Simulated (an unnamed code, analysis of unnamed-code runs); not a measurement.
# The vacancy V_Br (site 2) in Li6MgBr8 (Fm-3m) at charge 0, part 2 of 2

One charge state (0) of a vacancy in Li6MgBr8 (Fm-3m), run in a cell of 60 host atoms with 1 Br taken out.

unnamed code; plane-wave PAW DFT, PBEsol; relaxation and single points of a defect supercell.

So far: Starting point; Geometry, PBEsol.

## (3) Levels and charges at this geometry

Level of this step: plane-wave PAW DFT, PBEsol; single point of a neutral defect supercell on the structure relaxed with PBEsol (unnamed code).

This run also reports how far each state near the gap is spread, and the spin density at the nuclei.

Contents of q0_M1.point/input.yaml:

```yaml
crystal:
  checkpoint: "../q0_M1.relax_smeared.run"
  host: checkpoint
basis:
  ecutwfc: 420
  xc_grid: 2
hamiltonian:
  xc: pbesol
kpoints:
  mp_grid: { grid: [1, 1, 1] }
magnetization:
  spin_polarized: true
  initial_magnetization: 1
  spin_locking: { lock_magnetization: hard }
scf:
  occupations: { method: fermi_dirac, width: 0.01 }
  max_iter: 100
output:
  forces: true
  eigenvalues: true
  charged_corrections:
    epsilon: 3.52
    static_epsilon: 11.03
    defect_position: [0.25, 0.25, 0.75]
  eigenstates: { localisation: true }
  populations: true
  efg: {}
  band_densities: [{ bands: [v1, v1] }, { bands: [c1, c1] }]
  write_density: true
  write_potential: true
  volumetric_format: npy
checkpoint:
  read: "../q0_M1.relax_smeared.run"
  write: "../q0_M1.point.run"
  compress: false
  write_wavefunctions: false
  write_every: 100000
```

Launch:

```bash
$ dft run input.yaml --threads 4 --pin off --max-ram 7536MiB --backend cpu --events-out ev --progress --plain --runs-dir out
```

Numbers of over 12 decimals in the logs are rounded to 6 here.

The log of the run:

```text
[...]
crystal.checkpoint: the structure is that of <dir>, a `relax` run, at its step 4: its result, under pbesol at a charge of 0 e; 59 atoms read, 0 with a starting moment; crystal.structure_sha256 for this input is
[...]
Crystal: 59 atoms, lattice volume = 1276.281 Å³
Basis set: ecut = 420 eV, 24885 PW (Γ), exchange–correlation on 150×150×150 points (8 copies of the dense FFT grid, shifted against one another)
Bands: 224, of which v1, the nominal top of the filled ones, is band 165 counted from 1 (164 counted from 0)
Symmetry: 1 space group operations
[...]
k-points: 1
[...]
Stability of the state it starts from, as read at its close in the collinear treatment: not read negative (Ritz values of 1 − χ₀K, real part plus size of imaginary part, from 1.1 to 1.4, by its mixing steps under no symmetry); [...]
Starting moments: Σ|m| = 1 μB on 59 of 59 sites; this step starts from the density that it was given
[...]
SCF iter   1: F=—  HF=-97439.292309 eV  |F-HF|=—  |Δ(HF+E_count)|=         —  Δρ=2.00e-7 (↑2.00e-7 ↓1.99e-7)  dr2=2.85e-9  dr2_m=1.00e-11  M=1.000 μB ∫|m|=1.038 μB  β_m=0.30  ethr=2.73e-12  ⟨swp⟩=6.5  Hψ=1080  notcnv=0
[...]
SCF iter   2: F=-97439.292309 eV  HF=-97439.292309 eV  |F-HF|=1.02e-10  |Δ(HF+E_count)|=  1.02e-10  Δρ=1.44e-7 (↑1.44e-7 ↓1.44e-7)  dr2=1.63e-9  dr2_m=5.91e-12  M=1.000 μB ∫|m|=1.038 μB  ethr=1.00e-12  ⟨swp⟩=6.0  Hψ=1908  notcnv=0
SCF 1 converged in 2 iterations: F = -97439.292309 eV  dr2 = 1.63e-9
[...]
SCF converged after 2 iterations
[...]
Magnetization: 1.0000 μB (165.0000 up, 164.0000 down)
Absolute magnetization: 1.0396 μB (∫|ρ↑−ρ↓|, with the PAW one-centre terms)
[...]
Per-site moments (μB) at R_I (Å): [(0.00237443, 1.116271), (0.022376, 1.110890), (0.00237278, 1.116047), [... 56 left out ...]
Free energy (F): -97439.292309 eV
[...]
Internal energy: -97439.292309 eV  (E = F + TS)
E sigma→0 (E₀):  -97439.292309 eV
Fermi energy:    6.103620 (↑ 6.321722, ↓ 4.356656) eV
[...]
--- Forces (eV/Å), atoms counted from 1 ---
  atom   1  Li     0.00035191     0.00080069     0.00024643
  atom   2  Li    -0.00026456     0.00104764     0.00072661
  [... 4 atoms left out ...]
  atom   7  Li    -0.00145116     0.00060721     0.00055812
  [... 1 atom left out ...]
  atom   9  Li    -0.00187151     0.00025863    -0.00016665
  [... 3 atoms left out ...]
  atom  13  Li    -0.00054331     0.00061518    -0.00017698
  [... 3 atoms left out ...]
  atom  17  Li    -0.00025292    -0.00005505    -0.00087964
  [... 3 atoms left out ...]
  atom  21  Li     0.00074014    -0.00023510    -0.00037343
  [... 16 atoms left out ...]
  atom  38  Br     0.00024658    -0.00058455     0.00060330
  [... 5 atoms left out ...]
  atom  44  Br    -0.00029964     0.00033574     0.00055046
  [... 9 atoms left out ...]
  atom  54  Br     0.00020565     0.00011563    -0.00001056
  [... 3 atoms left out ...]
  atom  58  Br     0.00021648    -0.00026496     0.00001818
  [... 1 atom left out ...]
  max |Σ_I F_I| component: 4.62e-5 eV/Å
--- PAW observables at the nuclei: V_zz in 10²¹ V/m², potentials from the cell's mean, atoms counted from 1 ---
  [... 2 lines on atoms farther from the defect left out ...]
  atom   2  Li V_zz =    +0.015909   η = 0.1312   by run symmetry: allowed
            electrostatic potential = -165.635856 V   contact ρ = 92.823485 e/Å³   contact ρ_s (e/Å³): all electrons +0.054649, valence +0.051733
  [... 8 lines on atoms farther from the defect left out ...]
  atom   7  Li V_zz =    +0.015799   η = 0.1362   by run symmetry: allowed
[...]
atom   9  Li V_zz =    +0.016053   η = 0.1337   by run symmetry: allowed
[...]
atom  13  Li V_zz =    +0.015985   η = 0.1376   by run symmetry: allowed
[...]
atom  17  Li V_zz =    +0.015859   η = 0.1352   by run symmetry: allowed
[...]
atom  21  Li V_zz =    +0.015916   η = 0.1333   by run symmetry: allowed
[...]
atom  38  Br V_zz =    -1.497656   η = 0.6990   by run symmetry: allowed
[...]
atom  44  Br V_zz =    -1.505361   η = 0.7070   by run symmetry: allowed
[...]
atom  54  Br V_zz =    -1.511203   η = 0.6845   by run symmetry: allowed
[...]
atom  58  Br V_zz =    -1.493679   η = 0.7163   by run symmetry: allowed
[...]
--- Band table (eV) ---
[...]
--- Löwdin populations: 59 sites ---
  site symbol       q [e]    m [muB]
     0     Li      2.4060     0.0009
     1     Li      2.4391     0.0772
  [... 4 atoms left out ...]
     6     Li      2.4385     0.0761
  [... 1 atom left out ...]
     8     Li      2.4393     0.0774
  [... 3 atoms left out ...]
    12     Li      2.4387     0.0764
  [... 3 atoms left out ...]
    16     Li      2.4387     0.0764
  [... 3 atoms left out ...]
    20     Li      2.4390     0.0769
  [... 16 atoms left out ...]
    37     Br      7.5561     0.0091
  [... 5 atoms left out ...]
    43     Br      7.5561     0.0091
  [... 9 atoms left out ...]
    53     Br      7.5562     0.0091
  [... 3 atoms left out ...]
    57     Br      7.5561     0.0091
  [... 1 atom left out ...]
  spilling = 0.007826 (of n_electrons = 329.000000)
--- Band densities, each state counted as filled ---
  window                                       electrons  max residual (eV)  cut levels
  bands: [v1, v1]                    1.000000 + 1.000000             4.9e-5           0
  bands: [c1, c1]                    1.000000 + 1.000000             3.0e-5           0
```

Run time: 19 s. Hardware: 4 threads of Intel Xeon Platinum 8259CL at 2.50GHz (Skylake/Cascade Lake), shared host; peak memory 1.8 GiB.

States next to the filling edge at the first k-point, on the run's own zero (eigenstates.tsv). The participation number counts the atoms that a state is spread over, of 59; bands count from 0.

```csv
spin,band,energy (eV),occupation,participation,largest share on,share
down,158,1.922,1.00,25.5,Br30,0.07
down,159,1.922,1.00,22.8,Br29,0.10
down,160,1.923,1.00,23.6,Br30,0.09
down,161,2.169,1.00,34.3,Br29,0.05
down,162,2.169,1.00,34.5,Br31,0.05
down,163,2.169,1.00,34.3,Br30,0.05
down,164,6.534,0.00,23.9,Li9,0.08
down,165,7.070,0.00,34.5,Mg25,0.06
down,166,7.707,0.00,50.8,Br32,0.03
down,167,7.915,0.00,57.6,Li8,0.02
down,168,7.915,0.00,54.7,Li24,0.03
up,159,1.921,1.00,22.0,Br29,0.10
up,160,1.921,1.00,23.0,Br30,0.09
up,161,2.166,1.00,34.2,Br29,0.05
up,162,2.166,1.00,34.4,Br31,0.05
up,163,2.166,1.00,34.2,Br30,0.05
up,164,5.674,1.00,11.8,Li9,0.12
up,165,6.970,0.00,32.1,Mg25,0.07
up,166,7.704,0.00,50.9,Br32,0.03
up,167,7.895,0.00,57.3,Li10,0.03
up,168,7.895,0.00,56.2,Li20,0.03
up,169,7.895,0.00,55.6,Li4,0.03
```

Under PBEsol at the zone centre alone, the highest filled state is spin up, spread over 12 of 59 atoms, and the lowest empty one, 0.86 eV above it, is spin down, spread over 24 of 59 atoms.

Löwdin populations of the atoms near the centre, and their excess over far atoms of the same element, which can also hold differences between inequivalent host sites (the log counts sites from 0):

```csv
atom,distance from the centre (Å),electrons,excess
Li7,2.70,2.438,0.031
Li13,2.70,2.439,0.031
Li17,2.70,2.439,0.031
Li21,2.70,2.439,0.031
Li2,2.71,2.439,0.032
Li9,2.71,2.439,0.032
Br54,3.80,7.556,0.005
Br58,3.80,7.556,0.005
```

The atoms' spheres hold 0.22 of the 1 μB, none over 0.03 μB.

Isotropic hyperfine couplings from the contact spin densities (Fermi contact term with core polarisation, no dipolar part), the largest:

```csv
atom,isotope,distance from the centre (Å),contact spin density (e/Å³),A (MHz)
Br33,79Br,7.66,0.875,145.7
Br34,79Br,7.66,0.875,145.7
Br35,79Br,7.66,0.875,145.7
Br53,79Br,3.82,0.537,89.4
Br48,79Br,3.81,0.536,89.2
Br56,79Br,3.82,0.535,89.2
Br45,79Br,3.82,0.535,89.1
Br36,79Br,3.81,0.535,89.1
Br41,79Br,3.81,0.535,89.1
Br38,79Br,3.80,0.535,89.1
```

Spin density in the ac plane at fractional y = 0.250, through the centre, with atoms of Li and Br within 0.45 Å of it.

Ten even steps from '_' (-0.05 × 1e-2 e/Å³) to '@' (3.02 × 1e-2 e/Å³), each cell a mean:
```
__________..........________________________________________
________..::--====--::..____________________________________
____..::--==******++==::..__________________________________
__..::--++**##%%%%##**==--..________________________________
__..--++##%%@@@@@@%%##**==::________________________________
..::==**##%%@@@@@@@@%%##++--......________________________..
__::==**##%%@@@@@@@@%%##++--..______________________________
__..--==**##%%@@%%%%##++==::________________________________
____..--==**######**++--::..________________________________
______..::==++++++==--::..__________________________________
________..::::--::::..______________________________________
______________..____________________________________________
______________..____________________________________________
____________________________________________________________
____________________________________________________________
____________________________________________________________
____________________________________________________________
____________________________________________________________
____________________________________________________________
____________________________________________________________
____________________________________________________________
____________________________________________________________
____________________________________________________________
______________....__________________________________________
```
Columns run along a (10.8 Å), rows up along c (10.8 Å). Atoms in or near the plane, at fractional coordinates: Li at (0.00, 0.25), Li at (0.50, 0.75), Li at (0.00, 0.75), Li at (0.50, 0.25), Li at (0.25, 0.00), Li at (0.75, 0.50), Li at (0.25, 0.50), Li at (0.75, 0.00), Br at (0.25, 0.25), Br at (0.75, 0.75), Br at (0.75, 0.25), Br at (0.00, 0.00), Br at (0.50, 0.50), Br at (0.00, 0.50) and more.

Electrostatic potential energy in the ac plane at fractional y = 0.250, through the centre, with atoms of Li and Br within 0.45 Å of it. With pseudopotentials it is smooth inside the atoms' cores, unlike the true potential.

Values in eV, 13 rows by 16 columns, each cell a mean:
```
-46  -5   5  -7 -11   4   2 -38 -45  -3   5  -7 -11   3   3 -35
  3   7   8   7   7   7   7   4   3   7   7   4   4   7   7   4
-11   4   8   9   9   8   6  -7 -10   4   3 -34 -43  -3   5  -6
-19   2   8   9   9   8   5 -13 -18   3   1 -49 -58  -8   4 -12
  4   7   8   8   8   8   7   4   4   7   7   1   0   6   7   5
-28   0   6  -1  -4   5   4 -21 -27   2   6  -1  -4   5   5 -19
-65 -12   4 -16 -22   2  -1 -57 -64  -9   4 -16 -22   2   0 -53
-11   4   7   3   1   6   6  -7 -10   5   7   3   1   6   6  -6
  2   6   6  -6 -10   5   7   3   2   6   6  -6 -10   4   7   3
-23   1  -1 -55 -65 -11   4 -16 -23   2  -1 -56 -65 -11   4 -15
 -4   5   4 -20 -28   1   6  -2  -4   5   4 -21 -28   1   6  -1
  0   6   7   5   4   7   7   2   1   6   7   5   4   7   7   2
-57  -9   4 -12 -18   2   0 -48 -56  -6   4 -12 -18   2   1 -45
```
Columns run along a (10.8 Å; values clipped at the 3rd and 97th percentile), rows up along c (10.8 Å). Atoms in or near the plane, at fractional coordinates: Li at (0.00, 0.25), Li at (0.50, 0.75), Li at (0.00, 0.75), Li at (0.50, 0.25), Li at (0.25, 0.00), Li at (0.75, 0.50), Li at (0.25, 0.50), Li at (0.75, 0.00), Br at (0.25, 0.25), Br at (0.75, 0.75), Br at (0.75, 0.25), Br at (0.00, 0.00), Br at (0.50, 0.50), Br at (0.00, 0.50) and more.

Valence density in the ac plane at fractional y = 0.250, through the centre, with atoms of Li and Br within 0.45 Å of it. It is the smooth field of the valence electrons, not physical close to the nuclei.

Ten steps, logarithmic in the rise over the least value, from '_' (0.0 e/Å³) to '@' (6.1 e/Å³), each cell a mean:
```
++**++--::..++%%##--..::==**++++**++--....++%%##::..::==**++
**++==::..____::..____..--++++**++==::..__..::..____..--++++
==--::..________________..--------::..__....::::........::--
....______________________........____..--======--::..__....
++::______________________..==++::__..--++******++==::....==
@@##..____________________==@@@@**..::==++**==++**++--..--%%
%%++______________________--##%%++....--++**++++**==::..::##
....________________________......__..::==++**++++--..____..
::::..__________________....::::::..__..::------::........::
++==--..______________..::--==++==--..____........__..::--==
****++--..__::++==....::==++******++--..__::++==..__::==++**
==**++==::..**@@%%==..--++**++==**++--....##@@@@--..::++**++
++**++--::..++%%##--..::==**++++**++--....++%%##::..::==**++
**++==::..__..::..____..--++++++++==::..__..::..____..--==++
----::..__..::::::........::------::..__..::::::....__..::--
....____..--======--::..__........____..--======--::..__....
++::__..--++******++==::__..==++::__..--++******++==::....==
@@**..::==++**==++**++--..==@@@@**..::==++**==++**++--..--%%
%%++....--++**++++**==::..--##%%++....--++**++++**==::..::##
::..__..::==++**++++--..____..::..__..::==++**++++--..____..
::....__..::------::........::::....__..::------::........::
====--..____........__..::--======--..____........__..::--==
****++--..__::++==....::==++******==::..__::++==____::==++**
==**++==::..**@@%%==..--++**++==**++--....##@@@@--..::==**++
```
Columns run along a (10.8 Å), rows up along c (10.8 Å). Atoms in or near the plane, at fractional coordinates: Li at (0.00, 0.25), Li at (0.50, 0.75), Li at (0.00, 0.75), Li at (0.50, 0.25), Li at (0.25, 0.00), Li at (0.75, 0.50), Li at (0.25, 0.50), Li at (0.75, 0.00), Br at (0.25, 0.25), Br at (0.75, 0.75), Br at (0.75, 0.25), Br at (0.00, 0.00), Br at (0.50, 0.50), Br at (0.00, 0.50) and more.

From the caveats of place-levels on the PBEsol run of this state at the zone centre alone, each cut to its opening words:

- charge 0 (1 μB): its only k-point is the zone centre, where a defect's energies can be off by tenths of an eV or more

## (4) Summary of results

- charge: 0
- total moment: 1.00 μB, locked in the input
- energy gained in the first finished relaxation of this state as set up: 0.47 eV, from the randomly displaced start
- largest displacement from the ideal sites: 0.03 Å
- atoms nearest to the centre: Li 2.70, Li 2.70, Li 2.70, Li 2.70, Li 2.71, Li 2.71 Å
- highest filled state at the first k-point: spin up, spread over 12 of 59 atoms
- lowest empty state at the first k-point: 0.86 eV above it, spin down, spread over 24 of 59 atoms
- largest contact hyperfine coupling: 146 MHz (79Br, Br33)

At charge 0 the cell relaxes by 0.47 eV from its start (a figure that depends in part on that start) in its first finished relaxation; after the last one (PBEsol) atoms stand up to 0.03 Å from the ideal sites; at the first k-point the highest filled state is spread over 12 of 59 atoms and the lowest empty one lies 0.86 eV above it. place-levels (PBEsol) holds charge 0 at 1 μB, and puts (+1/0) at 3.72 eV above the valence top, with a gap of 4.69 eV. The energy fell by 0.467 eV from the randomly displaced start; against the sites as typed, Br38 ends farthest off, by 0.03 Å, once the mean shift is taken out. Keep in mind: sampling at the zone centre alone can move energies of charged and open-shell states by tenths of an eV or more in cells of this size; PBEsol makes the gap too small and tends to spread out bound carriers.

[Logs are printed without paths, hosts, clocks, repeated set-up lines and the standing remarks that a program may print on its own settings, such as how far it seeks lower states.]

[Hosts, paths, dates, database ids (printed as entryN), source tags and the programs' standing remarks are cut or masked in the printed files.]

[A defect's name tells the site on which it was built; relaxed atoms can leave that site.]

[For some hosts the program warned that the k-mesh of the response run may be too coarse for force constants and the static dielectric constant; such warnings are not shown here.]
